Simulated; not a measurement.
# Electron–phonon scattering in NiTe2 (P-3m1)

The plan: relax NiTe2 (P-3m1), check its phonons, and, if the lattice is stable, compute its Eliashberg function and ρ(T).

Method: DFT PBEsol, scalar-relativistic, plane waves, PAW; PAW set soft_1.

**What experiment says.**

“Topological Type-II Dirac Fermions Approaching the Fermi Level in a Transition Metal Dichalcogenide NiTe2” (2018, arxiv:1808.07610) reports for NiTe2, by low-temperature heat capacity (single crystal grown from Te solution): Sommerfeld coefficient γ (electronic specific heat coefficient) 5.71 mJ/(mol K²).

## Step 1: The starting structure

The structure is trigonal, space group P-3m1 (No. 164). The conventional cell has a = 3.861 Å, b = 3.861 Å, c = 5.297 Å, α = 90.00°, β = 90.00°, γ = 120.00°. Nearest to Ni lie 6 Te at 2.59 Å. Nearest to Te lie 3 Ni at 2.59 Å. Farther neighbours and most contacts between anions are not listed.

## Step 2: Relaxing cell and atoms

Lattice constant and positions set the bands and the force constants, so the cell is relaxed first.

input.yaml

```yaml
crystal:
  lattice:
    - [3.861, 0.0, 0.0]
    - [-1.9305, 3.343724084, 0.0]
    - [0.0, 0.0, 5.297]
  atoms:
    - { symbol: Ni, position: [0.0, 0.0, 0.0] }
    - { symbol: Te, position: [0.3333333333, 0.6666666667, 0.25] }
    - { symbol: Te, position: [0.6666666667, 0.3333333333, 0.75] }
kpoints:
  mp_grid: { grid: [9, 9, 6] }
hamiltonian:
  xc: pbesol
  pseudopotentials: { kind: paw, paw: { folder: soft_1 }, xc_functional: pbe }
scf:
  occupations: { method: gaussian, width: 0.1 }
output:
  forces: true
  stress: true
  eigenvalues: true
  write_density: true
  write_potential: true
  elf: true
  volumetric_format: npy
relax:
  adjacent_minimum: "off"
  f_tol: 0.005
  max_steps: 80
  cell: { stress_tol: 0.05 }
```

The run is started by

```bash
$ dft run input.yaml --threads 4 --pin off --max-ram 12288MiB --backend cpu --events-out ev --progress --plain --runs-dir out
```

Numbers of over 12 decimals in the logs are rounded to 6 here.

The program printed:

```text
Engine: dft, x86_64-unknown-linux-gnu
Pseudopotentials: kind: paw
Pseudopotential: Ni, paw, valence charge 18, recommended cutoff 420 eV (normal), soft_1/Ni.paw
Pseudopotential: Te, paw, valence charge 16, recommended cutoff 420 eV (normal), soft_1/Te.paw
Functional definition: PBEsol
  exchange = pbesol_x
  correlation = pbesol_c
Crystal: 3 atoms, lattice volume = 68.385 Å³
Basis set: ecut = 420 eV, 1325 PW (Γ), exchange–correlation on 54×54×72 points (8 copies of the dense FFT grid, shifted against one another)
Bands: 30, of which v1, the nominal top of the filled ones, is band 25 counted from 1 (24 counted from 0)
Symmetry: 12 space group operations
Space group: P-3m1 (ITA 164), of the structure as read, at distance tolerance 4.1e-5 Å
k-points: 62 of 486
Non-local potential: Ni, projectors of the file, l = 0: 3, l = 1: 2, l = 2: 3, l = 3: 1
Non-local potential: Te, projectors of the file, l = 0: 2, l = 1: 2, l = 2: 2, l = 3: 1
PAW form: soft (Blöchl's): semilocal exchange-correlation on the pseudo side does not see the compensation charge
PAW frozen core: Ni, regenerated for the run's functional, and the local potential with it (the file was generated under x = pbe(κ = 0.804, μ = 0.219515), c = pbe(β = 0.066725))
PAW frozen core: Te, regenerated for the run's functional, and the local potential with it (the file was generated under x = pbe(κ = 0.804, μ = 0.219515), c = pbe(β = 0.066725))
PAW one-centre angular grid: Ni, 590 points (default); XC on 64 Gauss nodes
PAW one-centre angular grid: Te, 590 points (default); XC on 64 Gauss nodes
Initial density: superposition of atomic densities (chi_scale 0.1, normalization cell, long waves kept (reshape's long-wave potential 0.01 eV rms))
Initial wavefunctions: pseudopotential atomic-orbital guess
Functional: x = pbesol(κ = 0.804, μ = 0.123457), c = pbesol(β = 0.046)
SCF iter   1: F=—  HF=-19612.868889 eV  |F-HF|=—  |Δ(HF+E_count)|=         —  Δρ=1.90e-1  dr2=2.60e1  ethr=3.10e-3  ⟨swp⟩=7.2  Hψ=8498  notcnv=0
preconditioner: auto → Kerker (q_TF=auto, 2.590 Å⁻¹)  [metal: Δε(μ)=0.039 eV  Ē_g=9.389 eV  σ=0.100 eV  W_gap=0.21  n_scr=22 (ndim 8)  ℏωp=21.1 eV  f_vac=0.004  D(μ)=1.40/eV (n_scr^D=8)]
SCF iter   2: F=—  HF=-19612.984984 eV  |F-HF|=—  |Δ(HF+E_count)|=   1.16e-1  Δρ=3.07e-1  dr2=3.72e1  ethr=3.10e-3  ⟨swp⟩=4.0  Hψ=5019  notcnv=0  defer=44
SCF iter   3: F=—  HF=-19609.614030 eV  |F-HF|=—  |Δ(HF+E_count)|=    3.37e0  Δρ=7.56e-2  dr2=1.90e0  ethr=3.10e-3  ⟨swp⟩=3.1  Hψ=4378  notcnv=0  defer=32
SCF iter   4: F=—  HF=-19609.900346 eV  |F-HF|=—  |Δ(HF+E_count)|=   2.86e-1  Δρ=1.79e-1  dr2=1.73e1  ethr=3.10e-3  ⟨swp⟩=3.0  Hψ=4265  notcnv=0  defer=41  recentre
SCF iter   5: F=—  HF=-19609.215095 eV  |F-HF|=—  |Δ(HF+E_count)|=   6.85e-1  Δρ=8.34e-2  dr2=4.24e0  ethr=3.10e-3  ⟨swp⟩=2.1  Hψ=2920  notcnv=0  defer=34
SCF iter   6: F=—  HF=-19608.927289 eV  |F-HF|=—  |Δ(HF+E_count)|=   2.88e-1  Δρ=6.36e-3  dr2=3.11e-2  ethr=3.10e-3  ⟨swp⟩=2.1  Hψ=2272  notcnv=0  defer=34
SCF iter   7: F=—  HF=-19608.937244 eV  |F-HF|=—  |Δ(HF+E_count)|=   9.96e-3  Δρ=9.09e-3  dr2=6.22e-2  ethr=6.22e-5  ⟨swp⟩=2.0  Hψ=2864  notcnv=0  defer=34
SCF iter   8: F=—  HF=-19608.933147 eV  |F-HF|=—  |Δ(HF+E_count)|=   4.10e-3  Δρ=5.88e-4  dr2=5.52e-4  ethr=6.22e-5  ⟨swp⟩=2.0  Hψ=2117  notcnv=0  defer=34
SCF iter   9: F=—  HF=-19608.933227 eV  |F-HF|=—  |Δ(HF+E_count)|=   7.92e-5  Δρ=1.18e-3  dr2=8.81e-4  ethr=1.10e-6  ⟨swp⟩=2.0  Hψ=2387  notcnv=0  defer=34
SCF iter  10: F=—  HF=-19608.933164 eV  |F-HF|=—  |Δ(HF+E_count)|=   6.29e-5  Δρ=1.45e-4  dr2=3.00e-5  ethr=1.10e-6  ⟨swp⟩=1.9  Hψ=1956  notcnv=0  defer=34
SCF iter  11: F=—  HF=-19608.933152 eV  |F-HF|=—  |Δ(HF+E_count)|=   1.12e-5  Δρ=3.24e-5  dr2=1.24e-6  ethr=6.00e-8  ⟨swp⟩=2.0  Hψ=2335  notcnv=0  defer=34
SCF iter  12: F=-19608.933152 eV  HF=-19608.933152 eV  |F-HF|=9.44e-9  |Δ(HF+E_count)|=   4.09e-8  Δρ=9.27e-6  dr2=8.81e-8  ethr=2.00e-10  ⟨swp⟩=12.7  Hψ=15594  notcnv=0
SCF 1 converged in 12 iterations: F = -19608.933152 eV  dr2 = 8.81e-8
  greatest PAW one-centre occupation: 1.001 electrons in one spin orbital (limit 2), on the Ni atom at site 0 (counted from 0), in its partial waves of l = 1
relax step   1: F+E_penalty+E_count = -19608.93315233 eV  Δ(F+E_penalty+E_count) = +0.000e0 eV  max|allowed force component| = 2.693e-1 eV/Å  Δτ_max = 0.0000 Å  P = -3.230 GPa  Ω = 68.385 Å³  (12 SCF iters, dr2 threshold 1.00e-7 eV, accepted)
Crystal: 3 atoms, lattice volume = 62.798 Å³
Basis set: ecut = 420 eV, 1241 PW (Γ), exchange–correlation on 54×54×72 points (8 copies of the dense FFT grid, shifted against one another)
Initial density: handed on by an earlier stage of this run
Initial wavefunctions: those handed on with the density
iter 1 solved again at ethr=5.17e-4 eV; its pass at ethr=3.10e-3 eV (dr2=2.58e-1 eV) is discarded
SCF iter   1: F=—  HF=-19608.969724 eV  |F-HF|=—  |Δ(HF+E_count)|=         —  Δρ=1.83e-2  dr2=2.60e-1  ethr=5.17e-4  ⟨swp⟩=1.0  Hψ=11652  notcnv=0
preconditioner: auto → Kerker (q_TF=auto, 2.627 Å⁻¹)  [metal: Δε(μ)=0.040 eV  Ē_g=8.613 eV  σ=0.100 eV  W_gap=0.22  n_scr=22 (ndim 8)  ℏωp=22.0 eV  f_vac=0.003  D(μ)=1.47/eV (n_scr^D=8)]
SCF iter   2: F=—  HF=-19608.952478 eV  |F-HF|=—  |Δ(HF+E_count)|=   1.72e-2  Δρ=7.08e-3  dr2=6.74e-2  ethr=5.17e-4  ⟨swp⟩=2.0  Hψ=2064  notcnv=0
SCF iter   3: F=—  HF=-19608.943510 eV  |F-HF|=—  |Δ(HF+E_count)|=   8.97e-3  Δρ=3.10e-3  dr2=1.11e-2  ethr=1.35e-4  ⟨swp⟩=1.8  Hψ=1935  notcnv=0
SCF iter   4: F=—  HF=-19608.942783 eV  |F-HF|=—  |Δ(HF+E_count)|=   7.27e-4  Δρ=1.47e-3  dr2=8.79e-4  ethr=2.23e-5  ⟨swp⟩=2.0  Hψ=2127  notcnv=0
SCF iter   5: F=—  HF=-19608.942744 eV  |F-HF|=—  |Δ(HF+E_count)|=   3.88e-5  Δρ=4.67e-4  dr2=2.06e-4  ethr=1.76e-6  ⟨swp⟩=2.0  Hψ=2651  notcnv=0
SCF iter   6: F=—  HF=-19608.942724 eV  |F-HF|=—  |Δ(HF+E_count)|=   1.95e-5  Δρ=9.77e-5  dr2=1.23e-5  ethr=4.12e-7  ⟨swp⟩=1.5  Hψ=1964  notcnv=0
SCF iter   7: F=—  HF=-19608.942724 eV  |F-HF|=—  |Δ(HF+E_count)|=   4.96e-7  Δρ=8.17e-5  dr2=4.23e-6  ethr=2.47e-8  ⟨swp⟩=2.0  Hψ=2794  notcnv=0
SCF iter   8: F=-19608.942724 eV  HF=-19608.942724 eV  |F-HF|=1.88e-8  |Δ(HF+E_count)|=   4.22e-7  Δρ=8.58e-6  dr2=7.68e-8  ethr=6.00e-10  ⟨swp⟩=10.3  Hψ=16491  notcnv=0
SCF 2 converged in 8 iterations: F = -19608.942724 eV  dr2 = 7.68e-8
relax step   2: F+E_penalty+E_count = -19608.94272351 eV  Δ(F+E_penalty+E_count) = -9.571e-3 eV  max|allowed force component| = 3.805e-2 eV/Å  Δτ_max = 0.0387 Å  P = +3.022 GPa  Ω = 62.798 Å³  energy of the carried Pulay correction = +1.695e-3 eV  (8 SCF iters, dr2 threshold 3.00e-7 eV, accepted)
Crystal: 3 atoms, lattice volume = 66.010 Å³
Basis set: ecut = 420 eV, 1277 PW (Γ), exchange–correlation on 54×54×72 points (8 copies of the dense FFT grid, shifted against one another)
iter 1 solved again at ethr=2.35e-4 eV; its pass at ethr=3.10e-3 eV (dr2=1.17e-1 eV) is discarded
SCF iter   1: F=—  HF=-19608.973723 eV  |F-HF|=—  |Δ(HF+E_count)|=         —  Δρ=1.27e-2  dr2=1.22e-1  ethr=2.35e-4  ⟨swp⟩=1.0  Hψ=10209  notcnv=0
preconditioner: auto → LDOS  [metal: Δε(μ)=0.030 eV  Ē_g=8.321 eV  σ=0.100 eV  W_gap=0.17  n_scr=22 (ndim 8)  ℏωp=21.4 eV  f_vac=0.011  D(μ)=1.70/eV (n_scr^D=8)  β→1.0]
SCF iter   2: F=—  HF=-19608.963228 eV  |F-HF|=—  |Δ(HF+E_count)|=   1.05e-2  Δρ=3.54e-3  dr2=6.34e-3  ethr=2.35e-4  ⟨swp⟩=2.1  Hψ=2312  notcnv=0
SCF iter   3: F=—  HF=-19608.962678 eV  |F-HF|=—  |Δ(HF+E_count)|=   5.50e-4  Δρ=1.21e-3  dr2=1.37e-3  ethr=1.27e-5  ⟨swp⟩=2.0  Hψ=3193  notcnv=0
SCF iter   4: F=—  HF=-19608.962352 eV  |F-HF|=—  |Δ(HF+E_count)|=   3.25e-4  Δρ=1.76e-4  dr2=1.01e-5  ethr=2.74e-6  ⟨swp⟩=2.0  Hψ=3128  notcnv=0
SCF iter   5: F=—  HF=-19608.962341 eV  |F-HF|=—  |Δ(HF+E_count)|=   1.15e-5  Δρ=2.59e-4  dr2=2.87e-5  ethr=2.02e-8  ⟨swp⟩=2.0  Hψ=3430  notcnv=0
SCF iter   6: F=—  HF=-19608.962338 eV  |F-HF|=—  |Δ(HF+E_count)|=   2.84e-6  Δρ=4.47e-5  dr2=7.32e-7  ethr=2.02e-8  ⟨swp⟩=2.2  Hψ=3371  notcnv=0
SCF iter   7: F=-19608.962338 eV  HF=-19608.962338 eV  |F-HF|=8.55e-8  |Δ(HF+E_count)|=   9.78e-8  Δρ=1.40e-5  dr2=1.00e-7  ethr=6.00e-10  ⟨swp⟩=10.4  Hψ=14505  notcnv=0
SCF 3 converged in 7 iterations: F = -19608.962338 eV  dr2 = 1.00e-7
relax step   3: F+E_penalty+E_count = -19608.96233763 eV  Δ(F+E_penalty+E_count) = -1.961e-2 eV  max|allowed force component| = 1.411e-1 eV/Å  Δτ_max = 0.0533 Å  P = -0.061 GPa  Ω = 66.010 Å³  energy of the carried Pulay correction = +7.033e-4 eV  (7 SCF iters, dr2 threshold 3.00e-7 eV, accepted)
[...]
relax step   4: F+E_penalty+E_count = -19608.96546089 eV  Δ(F+E_penalty+E_count) = -3.123e-3 eV  max|allowed force component| = 3.551e-2 eV/Å  Δτ_max = 0.0175 Å  P = +0.015 GPa  Ω = 65.511 Å³  energy of the carried Pulay correction = +8.542e-4 eV  (6 SCF iters, dr2 threshold 3.00e-7 eV, accepted)
[...]
relax step   5: F+E_penalty+E_count = -19608.96564979 eV  Δ(F+E_penalty+E_count) = -1.889e-4 eV  max|allowed force component| = 2.794e-3 eV/Å  Δτ_max = 0.0050 Å  P = -0.029 GPa  Ω = 65.427 Å³  energy of the carried Pulay correction = +8.797e-4 eV  (6 SCF iters, dr2 threshold 7.88e-8 eV, accepted)
Initial wavefunctions: pseudopotential atomic-orbital guess (no wavefunctions were taken with the density)
iter 1 solved again at ethr=2.53e-7 eV; its pass at ethr=3.10e-3 eV (dr2=1.27e-4 eV) is discarded
SCF iter   1: F=—  HF=-19608.964775 eV  |F-HF|=—  |Δ(HF+E_count)|=         —  Δρ=6.40e-5  dr2=6.32e-7  ethr=2.53e-7  ⟨swp⟩=3.1  Hψ=13231  notcnv=0
preconditioner: auto → Kerker (q_TF=auto, 2.609 Å⁻¹)  [metal: Δε(μ)=0.006 eV  Ē_g=8.373 eV  σ=0.100 eV  W_gap=0.03  n_scr=22 (ndim 8)  ℏωp=21.5 eV  f_vac=0.008  D(μ)=1.76/eV (n_scr^D=8)]
SCF iter   2: F=—  HF=-19608.964765 eV  |F-HF|=—  |Δ(HF+E_count)|=   9.74e-6  Δρ=4.87e-5  dr2=7.12e-7  ethr=1.26e-9  ⟨swp⟩=2.0  Hψ=3409  notcnv=0
SCF iter   3: F=—  HF=-19608.964765 eV  |F-HF|=—  |Δ(HF+E_count)|=   1.43e-8  Δρ=7.73e-6  dr2=1.01e-8  ethr=1.26e-9  ⟨swp⟩=1.0  Hψ=1862  notcnv=0
SCF iter   4: F=—  HF=-19608.964765 eV  |F-HF|=—  |Δ(HF+E_count)|=   3.36e-9  Δρ=2.52e-6  dr2=3.00e-9  ethr=2.02e-11  ⟨swp⟩=2.3  Hψ=3411  notcnv=0
SCF iter   5: F=—  HF=-19608.964765 eV  |F-HF|=—  |Δ(HF+E_count)|=   2.18e-9  Δρ=1.29e-6  dr2=1.35e-9  ethr=6.01e-12  ⟨swp⟩=2.0  Hψ=3404  notcnv=0
SCF iter   6: F=—  HF=-19608.964765 eV  |F-HF|=—  |Δ(HF+E_count)|=  1.09e-11  Δρ=2.94e-7  dr2=1.47e-10  ethr=2.70e-12  ⟨swp⟩=1.1  Hψ=1864  notcnv=0
SCF iter   7: F=-19608.964765 eV  HF=-19608.964765 eV  |F-HF|=7.28e-12  |Δ(HF+E_count)|=  7.28e-12  Δρ=1.43e-7  dr2=2.34e-11  ethr=1.00e-12  ⟨swp⟩=7.0  Hψ=9539  notcnv=0
SCF 6 converged in 7 iterations: F = -19608.964765 eV  dr2 = 2.34e-11
relax step   6: F+E_penalty+E_count = -19608.96476540 eV  Δ(F+E_penalty+E_count) = +8.844e-4 eV  max|allowed force component| = 2.638e-3 eV/Å  Δτ_max = 0.0000 Å  P = -0.027 GPa  Ω = 65.427 Å³  stress off target by 4.34e-2 GPa  SCF on the basis re-selected at this cell (its energy is not comparable with the rows above)  (7 SCF iters)
basis re-selected at this cell: Δ(F+E_penalty+E_count) = +8.844e-4 eV, ΔP = +0.002 GPa vs the last step (what re-selecting the basis moved, of the pressure what is left beyond the Pulay correction that the steps carried, after the strain that the cell walked since its last selection, with what the two solves' SCF thresholds leave and, on support functions, any second-order correction that the steps lacked; it is no m [...]
SCF converged after 7 iterations
Free energy (F): -19608.964765 eV
Harris-Foulkes:  -19608.964765 eV  (|F-HF|=7.28e-12)
Internal energy: -19608.955967 eV  (E = F + TS)
E sigma→0 (E₀):  -19608.960366 eV
Entropy (-TS):   -0.008798 eV (-2.933 meV/atom)
Fermi energy:    12.918155 eV
--- Per-component energies (eV) ---
  E_band       = -789.405594
  E_kinetic    = 688.941752
  E_local      = -6879.518325  (includes V_loc(G=0)·N_el)
  E_nonlocal   = 20.422064
  E_hartree    = 3560.601333
  E_xc         = -357.211279
  E_vxc        = -351.809531  (∫ρ·V_xc dr)
  E_paw        = -10808.830385  (= ΣΔE_a)
  E_vpaw       = -1388.645322  (= ΣTr[D̂ρ^β])
  E_aug_tail   = 0.001087  (compensation charges beyond the density's cutoff)
  E_ewald      = -5834.309125
  E_core_change = 0.946912  (= ΣΔE_core)
  E_smearing   = -0.008798  (= −TS)
  E_closure    = 0.000000  (closes the sum)
  Σ components = -19608.964765   (vs F -19608.964765, Δ=0.00e0)
--- Forces (eV/Å), atoms counted from 1 ---
  atom   1  Ni     0.00000000     0.00000000     0.00000000
  atom   2  Te    -0.00000000    -0.00000000    -0.00263769
  atom   3  Te     0.00000000     0.00000000     0.00263769
  max |Σ_I F_I| component: 2.31e-18 eV/Å
--- Stress (GPa, compression-positive) ---
       -0.018655      -0.000000      -0.000000
       -0.000000      -0.018655       0.000000
       -0.000000       0.000000      -0.043425
  P = ⅓ Tr σ = -0.0269 GPa (-0.269 kbar)
--- Band table (eV; the first three rows and the last of 62) ---
  k-point 0: bands = [... 21 lower, 11.1726, 13.1431, 13.1431, 13.7565, 13.7565, 15.4405, 16.2259, 18.3853, ... 1 higher]
  k-point 1: bands = [... 21 lower, 11.1772, 12.9212, 12.9212, 14.0252, 14.0252, 14.7158, 16.4164, 18.6335, ... 1 higher]
  k-point 2: bands = [... 21 lower, 11.1811, 12.6392, 12.6392, 13.2454, 14.4176, 14.4176, 16.9678, 18.3948, ... 1 higher]
  k-point 61: bands = [... 21 lower, 10.3077, 10.8097, 11.0887, 11.0887, 15.2473, 15.2473, 19.9861, 19.9861, ... 1 higher]
--- Relaxed structure (5 steps of the walk, 5 accepted, 1 SCFs on fresh bases) ---
  F+E_penalty+E_count = -19608.96476540 eV   max|allowed force component| = 2.638e-3 eV/Å   (the final SCF, on the basis selected at the relaxed cell)
  cell:  # Å, volume = 65.4272 Å³
    - [3.836792, 0, -1.8516522185895627e-17]
    - [-1.918396, 3.322760, 9.258261092947814e-18]
    - [-2.5403268070153066e-17, 0, 5.132054]
  atoms:
    - { symbol: Ni, position: [0, 0, 4.366555851681599e-19] }
    - { symbol: Te, position: [0.333333, 0.666667, 0.251513] }
    - { symbol: Te, position: [0.666667, 0.333333, 0.748487] }
```

Run time: 11 s. Hardware: 4 threads of Intel Xeon Platinum 8488C (Sapphire Rapids), shared host; peak memory 0.51 GiB; 39 s of CPU time.

This run has no spin polarisation, although Ni can carry a moment.

The steps of the relaxation:

```tsv
step	energy less that of the first step (eV)	largest force component (eV/Å)	pressure (GPa)	volume (Å³)
1	0.0000	0.2693	-3.23	68.38
2	-0.0096	0.0381	3.02	62.80
3	-0.0292	0.1411	-0.06	66.01
4	-0.0323	0.0355	0.02	65.51
5	-0.0325	0.0028	-0.03	65.43
6*	-0.0316	0.0026	-0.03	65.43
```

Relaxation steps marked * repeat the geometry before them on a plane-wave basis chosen anew for their cell, so energy and pressure can jump there.

The run keeps the 12 symmetry operations that it works with, so distortions that break them were not tested.

```tsv
conventional cell, symmetrised	before	after	change
a (Å)	3.861	3.837	-0.6 %
b (Å)	3.861	3.837	-0.6 %
c (Å)	5.297	5.132	-3.1 %
volume (Å³/atom)	22.79	21.81	-4.3 %
```

The relaxed structure:

```xyz
3
Lattice="3.8368 0.0000 0.0000 -1.9184 3.3228 0.0000 0.0000 0.0000 5.1321" Properties=species:S:1:pos:R:3 pbc="T T T"
Ni    0.0000    0.0000    0.0000
Te    0.0000    2.2152    1.2908
Te    1.9184    1.1076    3.8413
```

This step gave:

```
pressure          : -0.02691 GPa
volume per atom   : 21.81 Å³/atom
metallic on mesh  : yes
gap on the k-mesh : 0 eV
```

Valence density in the ac plane at fractional y = 0.333, with atoms of Te within 0.2 Å of it. It is the smooth field of the valence electrons, not physical close to the nuclei.

Ten steps, logarithmic in the rise over the least value, from '_' (0 e/Å³) to '@' (16 e/Å³), each cell a mean:
```
............::::::::::::::..
..........::::--======--::::
..........::--++##%%##**--::
....__....::--**%%@@@@##==--
....____..::--##@@@@@@##==--
..______..::--++##%%%%**==::
..________..::==++****==--::
__________....::------::::..
____________....::::::....__
__________________..________
..........__________________
..::::::....______________..
..::::::::..______________..
::::::::::....____________..
::::::::::....____________..
::::::::::....____________..
..::::::::....__________....
..::::::....................
```
Columns run along a (3.8 Å), rows up along c (5.1 Å). Atoms in or near the plane, at fractional coordinates: Te at (0.67, 0.75).

Electrostatic potential energy in the ac plane at fractional y = 0.333, with atoms of Te within 0.2 Å of it. With pseudopotentials it is smooth inside the atoms' cores, unlike the true potential.

Ten even steps from '0' (-20 eV) to '9' (16 eV), each cell a mean:
```
98889987545688
99999873000268
89999740243026
89999621799305
89999611899405
89999730476116
99999861000047
99999986433578
99999998877899
99999999999999
98889999999999
88778999999999
87677899999999
87667899999999
87778899999999
88788999999999
88888999999999
88888999888899
```
Columns run along a (3.8 Å; values clipped at the 3rd and 97th percentile), rows up along c (5.1 Å). Atoms in or near the plane, at fractional coordinates: Te at (0.67, 0.75).

ELF in the ac plane at fractional y = 0.333, with atoms of Te within 0.2 Å of it. It is the smooth field of the valence electrons, not physical close to the nuclei.

Ten even steps from '_' (0.04) to '@' (0.62), each cell a mean:
```
--::::::--++####******####**
++--::--==##%%**++++++**##%%
##==----**%%##++::..::==##%%
%%++--==##%%##--______::**%%
%%==::--##%%##--______::**%%
##--..::**%%%%++::__..--##%%
++::__..==%%%%##++==++**%%%%
--......::**%%@@%%%%%%@@@@##
::::::::::--**%%@@@@@@@@##==
==++**++==----==++****==--::
**%%%%%%##==::..::::::..::--
%%@@@@@@%%**--..________::++
%%@@@@@@%%##==..______..--**
@@@@@@@@@@##++..______..--**
%%@@@@@@%%##==..______..--**
##%%%%%%##++--..______..::==
==++++++++==--::::::::::----
------------====++==++++====
```
Columns run along a (3.8 Å), rows up along c (5.1 Å). Atoms in or near the plane, at fractional coordinates: Te at (0.67, 0.75).

The largest force is now 0.0026 eV/Å and the largest stress component 0.043 GPa.

(Continued in part 2 of 5.)

[Logs are printed without paths, hosts, clocks, repeated set-up lines and the standing remarks that a program may print on its own settings, such as how far it seeks lower states.]

[Hosts, paths, dates, database ids (printed as entryN), source tags and the programs' standing remarks are cut or masked in the printed files.]
